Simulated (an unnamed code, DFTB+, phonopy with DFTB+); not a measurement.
# B2W (P6/mmm): a ladder of cost for phonons

What does a cheap method lose on the vibrations of B2W (P6/mmm)?

Program: the unnamed code. Level of theory: DFT PBE, scalar-relativistic, plane waves, PAW (first level). Results are calculated unless marked as measured.

### Step 1. Starting point

The structure is hexagonal, space group P6/mmm (No. 191). The conventional cell has a = 3.020 Å, b = 3.020 Å, c = 3.050 Å, α = 90.00°, β = 90.00°, γ = 120.00°. Nearest to B lie 3 B at 1.74 Å and 6 W at 2.32 Å. Nearest to W lie 12 B at 2.32 Å. Farther neighbours are not listed.

### Step 2. A probe with smearing

A cheap run with smearing and empty bands tells whether the crystal has a gap, which sets the smearing width and the k meshes later on.

File input.yaml:

```yaml
crystal:
  lattice:
    - [3.02, 0.0, 0.0]
    - [-1.51, 2.61539672, 0.0]
    - [0.0, 0.0, 3.05]
  atoms:
    - { symbol: B, position: [0.33333333, 0.66666667, 0.5] }
    - { symbol: B, position: [0.66666667, 0.33333333, 0.5] }
    - { symbol: W, position: [0.0, 0.0, 0.0] }
kpoints:
  mp_grid: { grid: [9, 9, 6] }
hamiltonian:
  xc: pbe
scf:
  occupations: { method: gaussian, width: 0.1 }
output:
  forces: true
  stress: true
  eigenvalues: true
```

Started as:

```console
> dft run input.yaml --threads 2 --pin off --max-ram 5120MiB --backend cpu --events-out ev --progress --plain --runs-dir out
```

Numbers of over 12 decimals in the logs are rounded to 6 here.

The program printed:

```text
Engine: dft, x86_64-unknown-linux-gnu
Pseudopotentials: kind: paw
Pseudopotential: B, paw, valence charge 3, recommended cutoff 420 eV (normal), B.paw
Pseudopotential: W, paw, valence charge 14, recommended cutoff 420 eV (normal), W.paw
Functional definition: PBE
  parameter kappa = 0.804
  parameter beta = 0.066725
  exchange = pbe_x(kappa = kappa, mu = beta*pi^2/3)
  correlation = pbe_c(beta = beta)
Crystal: 3 atoms, lattice volume = 24.090 Å³
Basis set: ecut = 420 eV, 467 PW (Γ), exchange–correlation on 48×48×48 points (8 copies of the dense FFT grid, shifted against one another)
Bands: 14, of which v1, the nominal top of the filled ones, is band 10 counted from 1 (9 counted from 0)
Symmetry: 24 space group operations
Space group: P6/mmm (ITA 191), of the structure as read, at distance tolerance 2.9e-5 Å
k-points: 48 of 486
Non-local potential: B, projectors of the file, l = 0: 2, l = 1: 2, l = 2: 1
[...]
E_ewald      = -1838.708337
  E_smearing   = -0.006351  (= −TS)
  E_closure    = 0.000000  (closes the sum)
  Σ components = -10696.555184   (vs F -10696.555184, Δ=0.00e0)
--- Forces (eV/Å), atoms counted from 1 ---
  atom   1  B      0.00000000     0.00000000    -0.00000000
  atom   2  B     -0.00000000    -0.00000000     0.00000000
  atom   3  W      0.00000000     0.00000000     0.00000000
  max |Σ_I F_I| component: 5.55e-17 eV/Å
--- Stress (GPa, compression-positive) ---
       32.369881       0.000000      -0.000000
        0.000000      32.369881      -0.000000
       -0.000000      -0.000000      47.797833
  P = ⅓ Tr σ = 37.5125 GPa (375.125 kbar)
--- Band table (eV; the first three rows and the last of 48) ---
  k-point 0: bands = [... 6 lower, 16.6063, 16.7174, 19.1432, 23.3038, 23.3038, 26.2657, 26.2657, 26.3539]
  k-point 1: bands = [... 6 lower, 17.0023, 17.0023, 20.1099, 21.5321, 21.5321, 25.0024, 25.0024, 26.4837]
  k-point 2: bands = [... 6 lower, 18.1713, 18.1713, 19.8027, 19.8027, 22.1978, 22.4992, 22.4992, 26.2904]
  k-point 47: bands = [... 6 lower, 15.4389, 16.7042, 16.7042, 24.7077, 26.4848, 27.8557, 27.8557, 27.8819]
[key lines of the parts left out:]
SCF converged after 6 iterations
Free energy (F): -10696.555184 eV
Fermi energy:    22.910664 eV
```

It took 0.81 s on 2 threads of Intel Xeon Platinum 8488C (Sapphire Rapids), shared host; peak memory 0.34 GiB; 1.2 s of CPU time.

Numbers from this step:

| Item | Value |
| --- | --- |
| pressure | 37.51 GPa |
| volume per atom | 8.030 Å³ |
| gap on the k-mesh | 0 eV |

No gap opens on this mesh, so smearing is kept; the start stands at 38 GPa.

### Step 3. Rough relaxation

The start is far from rest, so a first relaxation with loose thresholds takes it most of the way.

input.yaml, as its differences from that of step 2:

```diff
@@ -19 +19,6 @@
   eigenvalues: true
+relax:
+  adjacent_minimum: "off"
+  f_tol: 0.05
+  max_steps: 80
+  cell: { stress_tol: 0.5 }
```

The program printed:

```text
[...]
Crystal: 3 atoms, lattice volume = 24.090 Å³
Basis set: ecut = 420 eV, 467 PW (Γ), exchange–correlation on 48×48×48 points (8 copies of the dense FFT grid, shifted against one another)
Bands: 14, of which v1, the nominal top of the filled ones, is band 10 counted from 1 (9 counted from 0)
Symmetry: 24 space group operations
[...]
k-points: 48 of 486
[...]
SCF iter   1: F=—  HF=-10696.555041 eV  |F-HF|=—  |Δ(HF+E_count)|=         —  Δρ=3.14e-3  dr2=1.08e-3  ethr=1.77e-3  ⟨swp⟩=5.3  Hψ=3753  notcnv=0
[...]
SCF iter   6: F=-10696.555184 eV  HF=-10696.555184 eV  |F-HF|=0.00e0  |Δ(HF+E_count)|=  9.24e-10  Δρ=5.01e-7  dr2=2.31e-11  ethr=5.09e-12  ⟨swp⟩=2.0  Hψ=2123  notcnv=0
SCF 1 converged in 6 iterations: F = -10696.555184 eV  dr2 = 2.31e-11
[...]
0.000000      -0.000000       0.389527
  P = ⅓ Tr σ = 0.3348 GPa (3.348 kbar)
--- Band table (eV; the first three rows and the last of 48) ---
  k-point 0: bands = [... 6 lower, 15.6383, 15.6383, 15.9258, 20.8989, 20.8989, 22.6495, 22.6495, 24.6933]
  k-point 1: bands = [... 6 lower, 15.9442, 15.9442, 17.1809, 19.8806, 19.8806, 21.8286, 21.8286, 25.3768]
  k-point 2: bands = [... 6 lower, 16.8443, 16.8443, 18.6671, 18.6929, 18.6929, 20.0719, 20.0719, 25.1645]
  k-point 47: bands = [... 6 lower, 13.1165, 15.0468, 15.0468, 21.4675, 23.5976, 24.4202, 24.4202, 24.8907]
--- Relaxed structure (5 steps of the walk, 5 accepted, 1 SCFs on fresh bases) ---
  F+E_penalty+E_count = -10696.90542351 eV   max|allowed force component| = 8.635e-17 eV/Å   (the final SCF, on the basis selected at the relaxed cell)
  cell:  # Å, volume = 26.5689 Å³
    - [3.011996, 0, -5.92901582851849e-18]
    - [-1.505998, 2.608465, 2.9645079142592466e-18]
    - [-5.9879133360951626e-18, 0, 3.381689]
  atoms:
    - { symbol: B, position: [0.333333, 0.666667, 0.5] }
    - { symbol: B, position: [0.666667, 0.333333, 0.5] }
    - { symbol: W, position: [0, 0, 0] }
[key lines of the parts left out:]
SCF converged after 6 iterations
Free energy (F): -10696.905424 eV
Fermi energy:    20.350821 eV
```

The job ended after 3.4 s (2 threads; peak memory 0.36 GiB).

Relaxation path:

```tsv
step	energy less that of the first step (eV)	largest force component (eV/Å)	pressure (GPa)	volume (Å³)
1	0.0000	0.0000	37.51	24.09
2	-0.2909	0.0000	5.84	26.02
3	-0.3290	0.0000	-0.03	26.51
4	-0.3424	0.0000	-0.58	26.61
5	-0.3431	0.0000	0.10	26.57
6*	-0.3502	0.0000	0.33	26.57
```

Relaxation steps marked * repeat the geometry before them on a plane-wave basis chosen anew for their cell, so energy and pressure can jump there.

Forces are held to the 24 operations that the run works with; a distortion that breaks them can't arise in this run.

```tsv
conventional cell, symmetrised	before	after	change
a (Å)	3.020	3.012	-0.3 %
b (Å)	3.020	3.012	-0.3 %
c (Å)	3.050	3.382	+10.9 %
volume (Å³/atom)	8.03	8.86	+10.3 %
```

The relaxed structure:

```cif
data_structure
_symmetry_space_group_name_H-M 'P 1'
_symmetry_Int_Tables_number 1
_cell_length_a 3.0120
_cell_length_b 3.0120
_cell_length_c 3.3817
_cell_angle_alpha 90.000
_cell_angle_beta 90.000
_cell_angle_gamma 120.000
_cell_volume 26.57
loop_
_atom_site_label
_atom_site_type_symbol
_atom_site_fract_x
_atom_site_fract_y
_atom_site_fract_z
_atom_site_occupancy
B1 B 0.33333 0.66667 0.50000 1
B2 B 0.66667 0.33333 0.50000 1
W3 W 0.00000 0.00000 0.00000 1
```

Numbers from this step:

| Quantity | Value |
| --- | --- |
| pressure | 0.3348 GPa |
| volume per atom | 8.856 Å³ |

### Step 4. Relaxing the cell and atoms

Harmonic phonons need atoms free of forces, and the cell at zero pressure is wanted, so the reference level first brings cell and atoms to rest.

input.yaml, the sections that differ from step 3:

```yaml
crystal:
  lattice:
    - [3.0119960503, 0.0, 0.0]
    - [-1.5059980252, 2.6084650957, 0.0]
    - [0.0, 0.0, 3.3816894307]
  atoms:
    - { symbol: B, position: [0.3333333333, 0.6666666667, 0.5] }
    - { symbol: B, position: [0.6666666667, 0.3333333333, 0.5] }
    - { symbol: W, position: [0.0, 0.0, 0.0] }
kpoints:
  mp_grid: { grid: [15, 15, 12] }
relax:
  adjacent_minimum: "off"
  f_tol: 0.005
  max_steps: 80
  cell: { stress_tol: 0.05 }
# hamiltonian, scf, output: as in step 3
```

The program printed:

```text
[...]
Crystal: 3 atoms, lattice volume = 26.569 Å³
Basis set: ecut = 420 eV, 527 PW (Γ), exchange–correlation on 48×48×48 points (8 copies of the dense FFT grid, shifted against one another)
Bands: 14, of which v1, the nominal top of the filled ones, is band 10 counted from 1 (9 counted from 0)
Symmetry: 24 space group operations
[...]
k-points: 189 of 2700
[...]
SCF iter   1: F=—  HF=-10696.902375 eV  |F-HF|=—  |Δ(HF+E_count)|=         —  Δρ=4.80e-3  dr2=8.32e-3  ethr=1.77e-3  ⟨swp⟩=5.0  Hψ=14093  notcnv=0
[...]
SCF iter   6: F=-10696.900592 eV  HF=-10696.900592 eV  |F-HF|=7.28e-11  |Δ(HF+E_count)|=   6.86e-9  Δρ=1.55e-6  dr2=2.05e-10  ethr=5.08e-11  ⟨swp⟩=2.4  Hψ=9145  notcnv=0
SCF 1 converged in 6 iterations: F = -10696.900592 eV  dr2 = 2.05e-10
[...]
relax step   1: F+E_penalty+E_count = -10696.90059223 eV  Δ(F+E_penalty+E_count) = +0.000e0 eV  max|allowed force component| = 2.776e-16 eV/Å  Δτ_max = 0.0000 Å  P = +0.393 GPa  Ω = 26.569 Å³  (6 SCF iters, dr2 threshold 1.00e-7 eV, accepted)
[...]
relax step   2: F+E_penalty+E_count = -10696.90117329 eV  Δ(F+E_penalty+E_count) = -5.811e-4 eV  max|allowed force component| = 2.405e-16 eV/Å  Δτ_max = 0.0000 Å  P = +0.184 GPa  Ω = 26.575 Å³  energy of the carried Pulay correction = -2.598e-5 eV  (6 SCF iters, dr2 threshold 3.00e-7 eV, accepted)
[...]
relax step   4: F+E_penalty+E_count = -10696.90135121 eV  Δ(F+E_penalty+E_count) = -5.599e-5 eV  max|allowed force component| = 9.869e-17 eV/Å  Δτ_max = 0.0000 Å  P = -0.008 GPa  Ω = 26.584 Å³  stress off target by 1.93e-2 GPa  SCF on the basis re-selected at this cell (its energy is not comparable with the rows above)  (8 SCF iters)
[...]
SCF converged after 8 iterations
Free energy (F): -10696.901351 eV
[...]
Internal energy: -10696.894179 eV  (E = F + TS)
E sigma→0 (E₀):  -10696.897765 eV
Entropy (-TS):   -0.007172 eV (-2.391 meV/atom)
Fermi energy:    20.377396 eV
[...]
--- Stress (GPa, compression-positive) ---
       -0.003080       0.000000       0.000000
        0.000000      -0.003080      -0.000000
        0.000000      -0.000000      -0.019259
  P = ⅓ Tr σ = -0.0085 GPa (-0.085 kbar)
--- Band table (eV; the first three rows and the last of 189) ---
  k-point 0: bands = [... 6 lower, 15.5772, 15.5772, 15.9987, 20.8761, 20.8761, 22.7082, 22.7082, 24.6084]
  k-point 1: bands = [... 6 lower, 15.6549, 15.6549, 16.4762, 20.5244, 20.5244, 22.4805, 22.4805, 25.1380]
  k-point 2: bands = [... 6 lower, 15.8871, 15.8871, 17.2407, 19.8240, 19.8240, 21.8680, 21.8680, 25.2570]
  k-point 188: bands = [... 6 lower, 13.1291, 15.0311, 15.0311, 21.5247, 23.5414, 24.4607, 24.4607, 24.8971]
--- Relaxed structure (3 steps of the walk, 3 accepted, 1 SCFs on fresh bases) ---
[...]
cell:  # Å, volume = 26.5836 Å³
    - [3.020594, 2.8949862881917495e-11, 0.0]
    - [-1.510297, 2.615911, 0.0]
    - [0.0, 0.0, 3.364331]
  atoms:
    - { symbol: B, position: [0.333333, 0.666667, 0.500000] }
    - { symbol: B, position: [0.666667, 0.333333, 0.500000] }
    - { symbol: W, position: [0, 0, 0.0] }
```

It took 7.7 s on 2 threads; peak memory 0.44 GiB.

The steps of the relaxation:

```tsv
step	energy less that of the first step (eV)	largest force component (eV/Å)	pressure (GPa)	volume (Å³)
1	0.0000	0.0000	0.39	26.57
2	-0.0006	0.0000	0.18	26.58
3	-0.0007	0.0000	-0.01	26.58
4*	-0.0008	0.0000	-0.01	26.58
```

Relaxation steps marked * repeat the geometry before them on a plane-wave basis chosen anew for their cell, so energy and pressure can jump there.

The run keeps the 24 symmetry operations that it works with, so distortions that break them were not tested.

```tsv
conventional cell, symmetrised	before	after	change
a (Å)	3.012	3.021	+0.3 %
b (Å)	3.012	3.021	+0.3 %
c (Å)	3.382	3.364	-0.5 %
volume (Å³/atom)	8.86	8.86	+0.1 %
```

The relaxed structure:

```cif
data_structure
_symmetry_space_group_name_H-M 'P 1'
_symmetry_Int_Tables_number 1
_cell_length_a 3.0206
_cell_length_b 3.0206
_cell_length_c 3.3643
_cell_angle_alpha 90.000
_cell_angle_beta 90.000
_cell_angle_gamma 120.000
_cell_volume 26.58
loop_
_atom_site_label
_atom_site_type_symbol
_atom_site_fract_x
_atom_site_fract_y
_atom_site_fract_z
_atom_site_occupancy
B1 B 0.33333 0.66667 0.50000 1
B2 B 0.66667 0.33333 0.50000 1
W3 W 0.00000 0.00000 0.00000 1
```

Numbers from this step:

| Item | Value |
| --- | --- |
| pressure | -0.008473 GPa |
| volume per atom | 8.861 Å³ |

### Step 5. Tight relaxation

Linear response wants forces and stress near zero, so the relaxation is tightened. Mesh or smearing change with it, which can move the cell a little.

input.yaml, the sections that differ from step 4:

```yaml
crystal:
  lattice:
    - [3.020593622, 0.0, 0.0]
    - [-1.510296811, 2.6159108111, 0.0]
    - [0.0, 0.0, 3.3643314637]
  atoms:
    - { symbol: B, position: [0.3333333333, 0.6666666667, 0.5] }
    - { symbol: B, position: [0.6666666667, 0.3333333333, 0.5] }
    - { symbol: W, position: [0.0, 0.0, 0.0] }
scf:
  occupations: { method: methfessel_paxton, width: 0.15 }
relax:
  adjacent_minimum: "off"
  f_tol: 0.001
  max_steps: 60
  cell: { stress_tol: 0.01 }
# kpoints, hamiltonian, output: as in step 4
```

The program printed:

```text
[...]
Crystal: 3 atoms, lattice volume = 26.584 Å³
Basis set: ecut = 420 eV, 527 PW (Γ), exchange–correlation on 48×48×48 points (8 copies of the dense FFT grid, shifted against one another)
Bands: 14, of which v1, the nominal top of the filled ones, is band 10 counted from 1 (9 counted from 0)
Symmetry: 24 space group operations
[...]
k-points: 189 of 2700
[...]
SCF iter   1: F=—  HF=-10696.899104 eV  |F-HF|=—  |Δ(HF+E_count)|=         —  Δρ=4.42e-3  dr2=6.85e-3  ethr=1.77e-3  ⟨swp⟩=5.0  Hψ=13708  notcnv=0
[...]
SCF iter   5: F=-10696.897797 eV  HF=-10696.897797 eV  |F-HF|=7.11e-9  |Δ(HF+E_count)|=   1.47e-7  S|Δr|=    0.00e0  Δρ=1.09e-5  dr2=7.89e-9  ethr=5.00e-10  ⟨swp⟩=3.7  Hψ=11331  notcnv=0
the search or the solves at the SCF's close seem to have found levels that the self-consistency loop had missed (the run counts 1). By its estimate they hold under 1e-12 electrons; where the run keeps them, the occupations were computed again with them
SCF 1 converged in 5 iterations: F = -10696.897797 eV  dr2 = 7.89e-9
[...]
relax step   1: F+E_penalty+E_count = -10696.89779684 eV  Δ(F+E_penalty+E_count) = +0.000e0 eV  max|allowed force component| = 4.934e-17 eV/Å  Δτ_max = 0.0000 Å  P = -0.028 GPa  Ω = 26.584 Å³  (5 SCF iters, dr2 threshold 1.00e-7 eV, accepted)
[...]
relax step   2: F+E_penalty+E_count = -10696.89780605 eV  Δ(F+E_penalty+E_count) = -9.211e-6 eV  max|allowed force component| = 2.405e-16 eV/Å  Δτ_max = 0.0000 Å  P = +0.021 GPa  Ω = 26.579 Å³  energy of the carried Pulay correction = +5.481e-6 eV  (3 SCF iters, dr2 threshold 2.95e-8 eV, accepted)
[...]
relax step   5: F+E_penalty+E_count = -10696.89780290 eV  Δ(F+E_penalty+E_count) = +1.278e-6 eV  max|allowed force component| = 2.282e-16 eV/Å  Δτ_max = 0.0000 Å  P = +0.000 GPa  Ω = 26.580 Å³  stress off target by 5.28e-4 GPa  SCF on the basis re-selected at this cell (its energy is not comparable with the rows above)  (4 SCF iters)
basis re-selected at this cell: Δ(F+E_penalty+E_count) = +1.278e-6 eV, ΔP = -0.000 GPa vs the last step (what re-selecting the basis moved, of the pressure what is left beyond the Pulay correction that the steps carried, after the strain that the cell walked since its last selection, with what the two solves' SCF thresholds leave and, on support functions, any second-order correction that the steps lacked; it is no m [...]
SCF converged after 4 iterations
Stability not checked: this state was not tested for a lower state beside it, because cold or Methfessel-Paxton smearing, or corrected tetrahedra, fill the levels in a way that the test cannot read (fill_not_monotonic; see scf.lower_state_search)
Free energy (F): -10696.897803 eV
[...]
Internal energy: -10696.897279 eV  (E = F + TS)
E sigma→0 (E₀):  -10696.897672 eV
Entropy (-TS):   -0.000524 eV (-0.175 meV/atom)
Fermi energy:    20.380308 eV
[...]
--- Stress (GPa, compression-positive) ---
        0.000528       0.000000      -0.000000
       -0.000000       0.000528      -0.000000
       -0.000000      -0.000000      -0.000336
  P = ⅓ Tr σ = 0.0002 GPa (0.002 kbar)
--- Band table (eV; the first three rows and the last of 189) ---
  k-point 0: bands = [... 6 lower, 15.5753, 15.5753, 16.0077, 20.8789, 20.8789, 22.7168, 22.7168, 24.6067]
  k-point 1: bands = [... 6 lower, 15.6531, 15.6531, 16.4844, 20.5261, 20.5261, 22.4886, 22.4886, 25.1376]
  k-point 2: bands = [... 6 lower, 15.8856, 15.8856, 17.2488, 19.8239, 19.8239, 21.8749, 21.8749, 25.2521]
  k-point 188: bands = [... 6 lower, 13.1337, 15.0325, 15.0325, 21.5343, 23.5418, 24.4691, 24.4691, 24.9020]
--- Relaxed structure (4 steps of the walk, 4 accepted, 1 SCFs on fresh bases) ---
[...]
cell:  # Å, volume = 26.5800 Å³
    - [3.021069, 0.0, 0.0]
    - [-1.510534, 2.616322, 0.0]
    - [0.0, 0.0, 3.362815]
  atoms:
    - { symbol: B, position: [0.333333, 0.666667, 0.5] }
    - { symbol: B, position: [0.666667, 0.333333, 0.5] }
    - { symbol: W, position: [0, 0, 0.0] }
```

Run time: 7.1 s. Hardware: 2 threads; peak memory 0.44 GiB; 14 s of CPU time.

Little changed from the start: no atom moved by 0.005 Å and no cell edge by 0.1 %.

Worked out from the results:

| Quantity | Value |
| --- | --- |
| pressure | 2.40e-4 GPa |
| volume per atom | 8.860 Å³ |

The pressure is down to 2.4e-4 GPa, small enough for phonons.

(Part 1 of 3 ends here.)

[Host names and launcher messages were left out of these logs when they were recorded.]

[Logs are printed without paths, hosts, clocks, repeated set-up lines and the standing remarks that a program may print on its own settings, such as how far it seeks lower states.]

[Hosts, paths, dates, database ids (printed as entryN), source tags and the programs' standing remarks are cut or masked in the printed files.]
